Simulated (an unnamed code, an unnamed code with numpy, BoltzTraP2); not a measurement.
# Band extrema and thermoelectric coefficients of ZnGeP2, part 3 of 3

How do electrons and holes move in ZnGeP2? Find the band edges, their curvature and the transport coefficients against doping.

unnamed code; DFT LDA, scalar-relativistic, plane waves, PAW.

So far, gap on the ground-state mesh (eV): 0.114 in steps 3, 4, 5 and 7.

### Step 8. Boltzmann transport at constant relaxation time

The bands are interpolated by star functions and summed on a fine mesh. With rigid bands and one relaxation time τ, the Seebeck coefficient is free of τ and the conductivities scale with it.

This step: DFT LDA, scalar-relativistic, plane waves, PAW (unnamed code with numpy post-processing).

Numbers from this step:

* hole density-of-states mass at 300 K: 0.878 m_e, all valleys
* electron density-of-states mass at 300 K: 0.26 m_e, all valleys; rough where light
* gap used: 0.1141 eV

Rigid bands, constant relaxation time; rows that the mesh does not resolve are left out; y agrees with x. Transport, by row, the first 40 of 44 rows:

| T (K) | doping (cm^-3, + holes) | mu - E_VBM (eV) | S x (uV/K) | S z (uV/K) | sigma/tau x (1/(Ω m s)) | sigma/tau z (1/(Ω m s)) | kappa_e/tau x (W/(m K s)) | kappa_e/tau z (W/(m K s)) | S² sigma/tau x (W/(m K² s)) | S² sigma/tau z (W/(m K² s)) | R_H, B along z (cm³/C) | Lorenz number (1e-8 V²/K²) | conductivity mass (m_e) | minority/majority carriers | mean S with tau ~ 1/DOS (uV/K) |
| --- | --- | --- | --- | --- | --- | --- | --- | --- | --- | --- | --- | --- | --- | --- | --- |
| 300 | -1.00e21 | 0.7182 | -38.6 | -34.5 | 8.86e19 | 5.45e19 | 6.70e14 | 4.08e14 | 1.32e11 | 6.48e10 | -0.00336 | 2.51 | 0.365 | 1.80e-14 | 4.1 |
| 300 | -3.00e20 | 0.5319 | -31.6 | -28 | 3.68e19 | 2.42e19 | 2.78e14 | 1.80e14 | 3.68e10 | 1.89e10 | -0.0158 | 2.51 | 0.26 | 8.00e-11 | 11.3 |
| 300 | -1.00e20 | 0.3594 | -50.7 | -47.2 | 1.46e19 | 1.05e19 | 1.06e14 | 7.47e13 | 3.76e10 | 2.34e10 | -0.0528 | 2.4 | 0.213 | 1.90e-7 | -16.3 |
| 300 | -3.00e18 | 0.121 | -209 | -198.8 | 5.83e17 | 4.63e17 | 6.38e12 | 5.53e12 | 2.55e10 | 1.83e10 | -1.65 | 3.74 | - | 0.06 | -174.5 |
| 300 | -1.00e18 | 0.0969 | -193.7 | -166.2 | 3.01e17 | 2.48e17 | 8.25e12 | 7.52e12 | 1.13e10 | 6.84e9 | -2.83 | 9.42 | - | 0.32 | -219.6 |
| 300 | 1.00e18 | 0.0669 | 71 | 113.2 | 2.02e17 | 1.89e17 | 1.15e13 | 9.61e12 | 1.02e9 | 2.42e9 | -1.46 | 18.3 | - | 0.34 | -191 |
| 300 | 3.00e18 | 0.0463 | 256.4 | 260.5 | 2.80e17 | 2.81e17 | 9.10e12 | 7.32e12 | 1.84e10 | 1.91e10 | 0.36 | 10.1 | - | 0.073 | -25.2 |
| 300 | 1.00e19 | 0.0137 | 273.4 | 252.5 | 7.60e17 | 7.67e17 | 7.09e12 | 6.47e12 | 5.68e10 | 4.89e10 | 0.354 | 3.01 | 0.372 | 0.0068 | 163.1 |
| 300 | 3.00e19 | -0.0236 | 197.9 | 179.3 | 2.29e18 | 2.17e18 | 1.47e13 | 1.43e13 | 8.95e10 | 6.97e10 | 0.114 | 2.16 | 0.376 | 5.40e-4 | 132.4 |
| 300 | 1.00e20 | -0.0818 | 117.3 | 112.5 | 7.65e18 | 6.53e18 | 5.07e13 | 4.69e13 | 1.05e11 | 8.27e10 | 0.0269 | 2.26 | 0.387 | 1.70e-5 | 66.2 |
| 300 | 3.00e20 | -0.1659 | 71.7 | 78.3 | 2.14e19 | 1.85e19 | 1.53e14 | 1.37e14 | 1.10e11 | 1.14e11 | 0.00753 | 2.41 | 0.413 | 2.20e-7 | 31.4 |
| 300 | 1.00e21 | -0.3182 | 38.2 | 41 | 6.53e19 | 6.37e19 | 4.64e14 | 4.46e14 | 9.54e10 | 1.07e11 | 0.00272 | 2.36 | 0.435 | 1.80e-10 | 20.2 |
| 600 | -1.00e21 | 0.7012 | -74.5 | -65.2 | 8.85e19 | 5.36e19 | 1.43e15 | 8.20e14 | 4.91e11 | 2.27e11 | -0.00343 | 2.65 | 0.367 | 8.00e-8 | 16.6 |
| 600 | -3.00e20 | 0.5095 | -73.1 | -65.7 | 3.54e19 | 2.32e19 | 5.71e14 | 3.66e14 | 1.90e11 | 1.00e11 | -0.0157 | 2.67 | 0.269 | 1.10e-5 | 9.3 |
| 600 | -1.00e20 | 0.3424 | -98.4 | -91.8 | 1.42e19 | 1.00e19 | 2.07e14 | 1.42e14 | 1.37e11 | 8.43e10 | -0.0521 | 2.42 | 0.22 | 8.30e-4 | -34.4 |
| 600 | -3.00e19 | 0.213 | -145.4 | -136.8 | 4.90e18 | 3.62e18 | 8.91e13 | 6.75e13 | 1.04e11 | 6.79e10 | -0.168 | 3.05 | - | 0.032 | -90.4 |
| 600 | -1.00e19 | 0.1473 | -139.4 | -120.6 | 2.44e18 | 1.87e18 | 9.69e13 | 8.00e13 | 4.75e10 | 2.72e10 | -0.312 | 6.75 | - | 0.26 | -134.5 |
| 600 | -3.00e18 | 0.1195 | -87.9 | -60.5 | 1.90e18 | 1.50e18 | 1.16e14 | 9.59e13 | 1.47e10 | 5.49e9 | -0.334 | 10.3 | - | 0.67 | -148.2 |
| 600 | -1.00e18 | 0.1116 | -63.8 | -34.2 | 1.80e18 | 1.44e18 | 1.21e14 | 1.00e14 | 7.33e9 | 1.69e9 | -0.321 | 11.3 | - | 0.87 | -149.8 |
| 600 | -1.00e17 | 0.1081 | -51.7 | -21.4 | 1.77e18 | 1.42e18 | 1.23e14 | 1.02e14 | 4.73e9 | 6.51e8 | -0.312 | 11.7 | - | 0.99 | -150 |
| 600 | 1.00e17 | 0.1073 | -48.9 | -18.5 | 1.76e18 | 1.42e18 | 1.24e14 | 1.02e14 | 4.22e9 | 4.85e8 | -0.31 | 11.8 | - | 0.99 | -150 |
| 600 | 1.00e18 | 0.1038 | -36.2 | -5.2 | 1.73e18 | 1.40e18 | 1.26e14 | 1.03e14 | 2.27e9 | 37200000 | -0.299 | 12.1 | - | 0.87 | -149.8 |
| 600 | 3.00e18 | 0.0963 | -6.3 | 25.3 | 1.69e18 | 1.38e18 | 1.29e14 | 1.05e14 | 68200000 | 8.84e8 | -0.267 | 12.7 | - | 0.67 | -147.8 |
| 600 | 1.00e19 | 0.0727 | 94.5 | 121.9 | 1.73e18 | 1.47e18 | 1.30e14 | 1.04e14 | 1.54e10 | 2.18e10 | -0.133 | 12.3 | - | 0.29 | -125.8 |
| 600 | 3.00e19 | 0.0262 | 214.7 | 223.2 | 2.64e18 | 2.33e18 | 1.03e14 | 8.45e13 | 1.22e11 | 1.16e11 | 0.0308 | 6.38 | - | 0.057 | -12.5 |
| 600 | 1.00e20 | -0.0499 | 195 | 198.5 | 7.38e18 | 6.51e18 | 1.15e14 | 1.06e14 | 2.80e11 | 2.56e11 | 0.0244 | 2.64 | 0.399 | 0.0043 | 93.9 |
| 600 | 3.00e20 | -0.1462 | 132.3 | 140.1 | 2.10e19 | 1.88e19 | 2.82e14 | 2.58e14 | 3.67e11 | 3.69e11 | 0.00819 | 2.26 | 0.417 | 2.30e-4 | 70.7 |
| 600 | 1.00e21 | -0.3082 | 76.3 | 77.5 | 6.41e19 | 6.19e19 | 8.92e14 | 8.05e14 | 3.73e11 | 3.72e11 | 0.00262 | 2.27 | 0.445 | 3.00e-6 | 37.3 |
| 900 | -1.00e21 | 0.6753 | -106.5 | -91.7 | 8.80e19 | 5.20e19 | 2.13e15 | 1.17e15 | 9.99e11 | 4.38e11 | -0.00344 | 2.65 | 0.371 | 2.10e-5 | 17 |
| 900 | -3.00e20 | 0.4742 | -118.1 | -105.3 | 3.37e19 | 2.18e19 | 8.89e14 | 5.42e14 | 4.70e11 | 2.42e11 | -0.0156 | 2.89 | 0.285 | 9.40e-4 | -4.3 |
| 900 | -1.00e20 | 0.3117 | -142.7 | -129.1 | 1.37e19 | 9.49e18 | 4.02e14 | 2.76e14 | 2.78e11 | 1.58e11 | -0.0491 | 3.26 | 0.235 | 0.022 | -55.6 |
| 900 | -3.00e19 | 0.1964 | -131.7 | -105.8 | 6.39e18 | 4.70e18 | 3.81e14 | 3.02e14 | 1.11e11 | 5.26e10 | -0.103 | 6.77 | - | 0.25 | -102.1 |
| 900 | -1.00e19 | 0.1544 | -81.9 | -46.2 | 5.07e18 | 3.87e18 | 4.39e14 | 3.53e14 | 3.40e10 | 8.27e9 | -0.109 | 9.78 | - | 0.63 | -115.4 |
| 900 | -3.00e18 | 0.1397 | -54 | -15.4 | 4.79e18 | 3.72e18 | 4.60e14 | 3.69e14 | 1.40e10 | 8.81e8 | -0.104 | 10.8 | - | 0.87 | -117.7 |
| 900 | -1.00e18 | 0.1356 | -45.2 | -5.9 | 4.72e18 | 3.68e18 | 4.65e14 | 3.72e14 | 9.66e9 | 1.30e8 | -0.102 | 11 | - | 0.95 | -118 |
| 900 | -1.00e17 | 0.1338 | -41.2 | -1.6 | 4.70e18 | 3.67e18 | 4.68e14 | 3.74e14 | 7.96e9 | 9480000 | -0.1 | 11.1 | - | 1 | -118.1 |
| 900 | 1.00e17 | 0.1334 | -40.2 | -0.6 | 4.70e18 | 3.67e18 | 4.68e14 | 3.74e14 | 7.60e9 | 1500000 | -0.1 | 11.1 | - | 1 | -118.1 |
| 900 | 1.00e18 | 0.1315 | -36.1 | 3.7 | 4.67e18 | 3.66e18 | 4.70e14 | 3.75e14 | 6.09e9 | 50900000 | -0.0989 | 11.2 | - | 0.95 | -118.2 |
| 900 | 3.00e18 | 0.1275 | -26.8 | 13.5 | 4.63e18 | 3.65e18 | 4.75e14 | 3.78e14 | 3.31e9 | 6.67e8 | -0.0957 | 11.4 | - | 0.87 | -118.2 |
| 900 | 1.00e19 | 0.1137 | 7.1 | 48 | 4.53e18 | 3.64e18 | 4.86e14 | 3.84e14 | 2.29e8 | 8.38e9 | -0.0826 | 11.9 | - | 0.64 | -116.6 |

Mean of the diagonal. Table of Seebeck coefficient by p-type doping:

| p-type doping (cm^-3) | 300 K (μV/K) | 600 K (μV/K) | 900 K (μV/K) |
| --- | --- | --- | --- |
| 1.0e17 | - | -38.8 | -27 |
| 1.0e18 | 85.1 | -25.8 | -22.8 |
| 3.0e18 | 258 | 4.2 | -13.3 |
| 1.0e19 | 266 | 104 | 20.7 |
| 3.0e19 | 192 | 218 | 109 |
| 1.0e20 | 116 | 196 | 208 |
| 3.0e20 | 73.9 | 135 | 178 |
| 1.0e21 | 39.1 | 76.7 | 112 |

Density of states against energy, zero at the valence-band maximum; read off at these points:

| energy (eV) | density of states (states/eV/cell) |
| --- | --- |
| -1.50 | 1.86 |
| -1.48 | 2.05 |
| -1.40 | 1.82 |
| -1.30 | 2.07 |
| -1.24 | 1.86 |
| -1.20 | 1.64 |
| -1.10 | 1.46 |
| -1.08 | 1.63 |
| -1.00 | 1.38 |
| -0.90 | 1.52 |
| -0.80 | 1.44 |
| -0.70 | 1.60 |
| -0.60 | 1.25 |
| -0.50 | 0.733 |
| -0.40 | 0.571 |
| -0.30 | 0.414 |
| -0.20 | 0.292 |
| -0.10 | 0.154 |
| 0.00 | 0.021 |
| 0.10 | 0 |
| 0.20 | 0.018 |
| 0.30 | 0.0480 |
| 0.40 | 0.071 |
| 0.50 | 0.084 |
| 0.60 | 0.245 |
| 0.70 | 0.450 |
| 0.80 | 0.717 |
| 0.90 | 0.875 |
| 1.00 | 1.11 |
| 1.10 | 1.22 |
| 1.20 | 1.31 |
| 1.30 | 1.50 |
| 1.40 | 1.68 |
| 1.50 | 1.51 |
| 1.60 | 1.63 |

The hot, lightly doped rows show conduction by both carriers. Its onset is set by the gap, which a semilocal level does not get right.

Settings: bands on 16×16×12 points, 1973 star functions (5 a point), sums on 90×90×63; no shift of the gap.

The thermal density-of-states mass of electrons, 0.26 mₑ, agrees with 0.25 mₑ from the curvature and the valley count.

### Step 9. The same bands in BoltzTraP2

BoltzTraP2 reads the same dense bands, as an independent check.

This step: DFT LDA, scalar-relativistic, plane waves, PAW; rigid bands, constant relaxation time (BoltzTraP2 26.3.1).

Command:

```sh
> btp2 -vv -n 2 interpolate -m 8 -e -0.1 -E 0.1 boltztrap.boltztrap
> btp2 -vv -n 2 integrate interpolation.bt2 300:1000:300
```

Numbers of over 12 decimals in the logs are rounded to 6 here.

The log of the run:

```text
[... loader messages cut ...]
INFO    │ successfully loaded a VASP calculation
INFO    │ Fermi energy: 0.290074
INFO    │ Number of independent second-order linear response tensors: 2
INFO    │ Nvalence (before BANDANA) = 36.0
INFO    │ BANDANA output
INFO    │ 14 0.108794 0.199069 True
INFO    │ 15 0.132937 0.280367 True
INFO    │ 16 0.137456 0.287976 True
INFO    │ 17 0.158708 0.287976 True
INFO    │ 18 0.292171 0.406321 True
INFO    │ 19 0.316103 0.440825 True
INFO    │ 20 0.326893 0.458884 True
INFO    │ 21 0.369115 0.491761 True
INFO    │ Nvalence (after BANDANA chops off low and high lying bands) = 8.0
INFO    │ there are 315 irreducible k points in the input
INFO    │ 2520 irreducible k points have been requested
INFO    │ 16 unique rotations
INFO    │ 40320 total k points in the sphere
INFO    │ 2916 irreducible k points have been generated
INFO    │ the interpolation took 0.623 s
INFO    │ about to save the results to <dir>
INFO    │ saving the results took 0.137 s
INFO    │ successfully loaded a BT2 calculation
INFO    │ Fermi energy: 0.290074
INFO    │ sucessfully loaded interpolation.bt2
INFO    │ rebuilding the bands took 0.568 s
INFO    │ computing the DOS took 0.297 s
INFO    │ smoothing the DOS took 0.000719 s
INFO    │ Temperatures: [300. 600. 900.]
INFO    │ Fermi level from DFT: 0.290074
INFO    │ Refined Fermi level: 0.290353
INFO    │ Intrinsic chemical potential for each T: [0.29099297 0.29194084 0.29289065]
INFO    │ Chemical potentials: [0.13514042 0.13561507 0.13608973 0.13656439 0.13703905 0.1375137
INFO    │  ...
INFO    │ computing the FD moments took 0.245 s
INFO    │ trace output file: interpolation.trace
INFO    │ conductivity/seebeck output file: interpolation.condtens
INFO    │ Hall coefficient output file: interpolation.halltens
INFO    │ JSON output file: interpolation.btj
```

Wall time 5.6 s (2 threads of Arm Neoverse V1, shared host); peak memory 0.56 GiB.

Resolved: 1.6 or more steps of the interpolation mesh to the thermal or Fermi wavevector, and some 400 points in the thermal shell; interpolated between the rows of .condtens and .halltens to the stated doping; y agrees with x. Transport, by row:

| T (K) | doping (cm^-3, + holes) | mu - E_VBM (eV) | S x (uV/K) | S z (uV/K) | sigma/tau x (1/(Ω m s)) | sigma/tau z (1/(Ω m s)) | kappa_e/tau x (W/(m K s)) | kappa_e/tau z (W/(m K s)) | R_H xyz, B along z (cm³/C) | resolved by the mesh |
| --- | --- | --- | --- | --- | --- | --- | --- | --- | --- | --- |
| 300 | -1.00e21 | 0.7182 | -32.8 | -18.2 | 9.27e19 | 5.22e19 | 6.52e14 | 4.42e14 | -0.00331 | no |
| 300 | -3.00e20 | 0.5319 | -20.3 | -40.1 | 3.76e19 | 2.68e19 | 2.80e14 | 1.51e14 | -0.0152 | no |
| 300 | -1.00e20 | 0.3594 | -41.3 | -51.7 | 1.41e19 | 9.67e18 | 1.08e14 | 8.12e13 | -0.0561 | no |
| 300 | -3.00e19 | 0.235 | -96.9 | -88.9 | 4.63e18 | 3.51e18 | 3.53e13 | 2.57e13 | -0.193 | no |
| 300 | -1.00e19 | 0.1663 | -128.6 | -142.6 | 1.82e18 | 1.29e18 | 1.20e13 | 8.25e12 | -0.527 | no |
| 300 | -1.00e18 | 0.0987 | -202.4 | -163.2 | 3.29e17 | 2.43e17 | 7.75e12 | 7.20e12 | -2.66 | no |
| 300 | 1.00e18 | 0.0664 | 67.1 | 126.6 | 2.02e17 | 1.86e17 | 1.16e13 | 9.08e12 | -1.68 | no |
| 300 | 1.00e19 | 0.0141 | 284.4 | 251.4 | 7.36e17 | 7.49e17 | 6.58e12 | 6.41e12 | 0.29 | no |
| 300 | 3.00e19 | -0.0235 | 200.7 | 179.8 | 2.34e18 | 2.11e18 | 1.31e13 | 1.42e13 | 0.11 | no |
| 300 | 1.00e20 | -0.0819 | 107.9 | 114.9 | 7.66e18 | 6.39e18 | 5.30e13 | 4.67e13 | 0.0313 | no |
| 300 | 3.00e20 | -0.1664 | 76.3 | 81.6 | 2.15e19 | 1.85e19 | 1.48e14 | 1.36e14 | 0.00714 | no |
| 300 | 1.00e21 | -0.3183 | 38.6 | 36.3 | 6.51e19 | 6.56e19 | 4.65e14 | 4.29e14 | 0.00278 | no |
| 600 | -1.00e21 | 0.7015 | -74.1 | -64.1 | 8.94e19 | 5.36e19 | 1.41e15 | 8.25e14 | -0.00341 | yes |
| 600 | -3.00e20 | 0.5099 | -71.5 | -67.6 | 3.58e19 | 2.34e19 | 5.68e14 | 3.61e14 | -0.0156 | no |
| 600 | -1.00e20 | 0.3429 | -97.1 | -92.1 | 1.40e19 | 9.92e18 | 2.12e14 | 1.42e14 | -0.0529 | no |
| 600 | -3.00e19 | 0.2135 | -145.5 | -139 | 4.90e18 | 3.57e18 | 8.90e13 | 6.64e13 | -0.168 | no |
| 600 | -1.00e19 | 0.1479 | -137.2 | -121.6 | 2.46e18 | 1.83e18 | 9.68e13 | 7.91e13 | -0.311 | no |
| 600 | -1.00e18 | 0.1118 | -62.2 | -32.7 | 1.82e18 | 1.41e18 | 1.20e14 | 9.87e13 | -0.32 | no |
| 600 | 1.00e18 | 0.104 | -36 | -3.7 | 1.75e18 | 1.37e18 | 1.25e14 | 1.02e14 | -0.301 | no |
| 600 | 1.00e19 | 0.0723 | 94.1 | 125.2 | 1.75e18 | 1.44e18 | 1.29e14 | 1.02e14 | -0.129 | no |
| 600 | 3.00e19 | 0.0262 | 213.4 | 225.4 | 2.64e18 | 2.30e18 | 1.03e14 | 8.31e13 | 0.0302 | yes |
| 600 | 1.00e20 | -0.05 | 194 | 199.8 | 7.36e18 | 6.46e18 | 1.17e14 | 1.05e14 | 0.0252 | yes |
| 600 | 3.00e20 | -0.1465 | 133.3 | 140.4 | 2.09e19 | 1.88e19 | 2.81e14 | 2.58e14 | 0.00814 | no |
| 600 | 1.00e21 | -0.3083 | 76.7 | 77.9 | 6.42e19 | 6.20e19 | 8.92e14 | 8.04e14 | 0.00259 | yes |
| 900 | -1.00e21 | 0.6756 | -106.5 | -91.4 | 8.83e19 | 5.21e19 | 2.13e15 | 1.18e15 | -0.00343 | yes |
| 900 | -3.00e20 | 0.4747 | -118.5 | -106.1 | 3.38e19 | 2.19e19 | 8.86e14 | 5.39e14 | -0.0155 | yes |
| 900 | -1.00e20 | 0.3122 | -142.9 | -130 | 1.36e19 | 9.44e18 | 4.04e14 | 2.75e14 | -0.0494 | no |
| 900 | -3.00e19 | 0.1969 | -131.4 | -106.9 | 6.39e18 | 4.65e18 | 3.81e14 | 3.00e14 | -0.103 | no |
| 900 | -1.00e19 | 0.1548 | -82 | -47 | 5.06e18 | 3.82e18 | 4.38e14 | 3.52e14 | -0.11 | no |
| 900 | -1.00e18 | 0.1358 | -44.7 | -5.5 | 4.72e18 | 3.64e18 | 4.64e14 | 3.70e14 | -0.102 | no |
| 900 | 1.00e18 | 0.1317 | -35.7 | 4.2 | 4.67e18 | 3.62e18 | 4.69e14 | 3.74e14 | -0.0992 | no |
| 900 | 1.00e19 | 0.1132 | 8.9 | 50.5 | 4.53e18 | 3.60e18 | 4.84e14 | 3.82e14 | -0.082 | no |
| 900 | 3.00e19 | 0.0786 | 96.9 | 134.3 | 4.72e18 | 3.92e18 | 4.79e14 | 3.70e14 | -0.0397 | yes |
| 900 | 1.00e20 | -0.0029 | 203.4 | 218.4 | 7.95e18 | 7.04e18 | 3.78e14 | 2.95e14 | 0.0117 | yes |
| 900 | 3.00e20 | -0.1145 | 176.6 | 181.8 | 2.05e19 | 1.87e19 | 4.71e14 | 3.96e14 | 0.00788 | yes |
| 900 | 1.00e21 | -0.2893 | 113.2 | 109.3 | 6.28e19 | 5.93e19 | 1.31e15 | 1.09e15 | 0.00248 | yes |

Where its mesh resolves the carriers it lies within 1 µV/K of the own sums, in the mean over directions.

### Step 10. Transport again, with the gap or the interpolation changed

Another number of star functions tests whether the interpolation has settled.

This step: DFT LDA, scalar-relativistic, plane waves, PAW (unnamed code with numpy post-processing).

This step gave:

| Quantity | Value |
| --- | --- |
| hole density-of-states mass at 300 K | 0.889 m_e, all valleys |
| electron density-of-states mass at 300 K | 0.268 m_e, all valleys; rough where light |

Mean of the diagonal. Seebeck coefficient against n-type doping:

| n-type doping (cm^-3) | 300 K (μV/K) | 600 K (μV/K) | 900 K (μV/K) |
| --- | --- | --- | --- |
| 1.0e17 | - | - | -26.2 |
| 1.0e18 | - | - | -30.3 |
| 3.0e18 | - | - | -39.2 |
| 1.0e19 | - | - | -67.9 |
| 3.0e19 | - | - | - |
| 1.0e20 | - | - | -137 |
| 3.0e20 | - | -70.9 | -113 |
| 1.0e21 | -36.9 | -72.1 | -102 |

Mean of the diagonal. Table of Seebeck coefficient by p-type doping:

| p-type doping (cm^-3) | 300 K (μV/K) | 600 K (μV/K) | 900 K (μV/K) |
| --- | --- | --- | --- |
| 1.0e17 | - | - | -25.2 |
| 1.0e18 | - | - | -21.1 |
| 3.0e18 | - | - | -11.7 |
| 1.0e19 | 271 | 103 | 22 |
| 3.0e19 | 191 | 216 | 109 |
| 1.0e20 | - | 195 | 207 |
| 3.0e20 | - | 134 | 177 |
| 1.0e21 | 36 | 76 | 111 |

The hot, lightly doped rows show conduction by both carriers. Its onset is set by the gap, which a semilocal level does not get right.

Settings: bands on 16×16×12 points, 445 star functions (1 a point), sums on 55×55×40; no shift of the gap.

For p-type 1e18 cm⁻³ at 900 K the Seebeck coefficient goes from -23 to -21 µV/K.

### Step 11. Outcome

| Quantity | Value |
| --- | --- |
| gap | 0.114 eV, indirect |
| valence-band maximum | Γ |
| conduction-band minimum | R |
| electron masses (mₑ) | 0.111, 0.18, 0.205 |
| electron valleys | 2 |
| hole masses along [100], from the top branch down (mₑ) | 3.21, 0.0537 |
| hole masses along [001], from the top branch down (mₑ) | 0.321, 0.321 |
| Seebeck coefficient at 300 K, p-type 1e19 cm⁻³ (x, y, z) | 273, 273, 252 µV/K |

In words: ZnGeP2 has an indirect gap of 0.11 eV at this level, from Γ to R. The conduction valley is anisotropic: its heaviest mass is 1.8 times its lightest. A second conduction valley lies only 0.190 eV higher and fills at high doping or temperature. The valence top is 2-fold degenerate, so holes have several branches whose masses depend on direction. At 1e20 cm⁻³ and 300 K the power factor over τ is larger for holes, by a factor of 3.0; equal relaxation times are assumed, which favours heavy bands. At low doping and high temperature, carriers excited across this gap cut the Seebeck coefficient and raise the Lorenz number. BoltzTraP2 and the finer own interpolation differ by 0 µV/K in the median over 10 shared points, 1 at most. Semilocal functionals usually give gaps that are too small, and light masses that are too light along with them. Spin–orbit coupling is left out, which can shift and split bands of the heavier elements.

[Launcher and loader lines and one remark on files are left out of these logs.]

[Logs are printed without paths, hosts, clocks, repeated set-up lines and the standing remarks that a program may print on its own settings, such as how far it seeks lower states.]

[Hosts, paths, dates, database ids (printed as entryN), source tags and the programs' standing remarks are cut or masked in the printed files.]
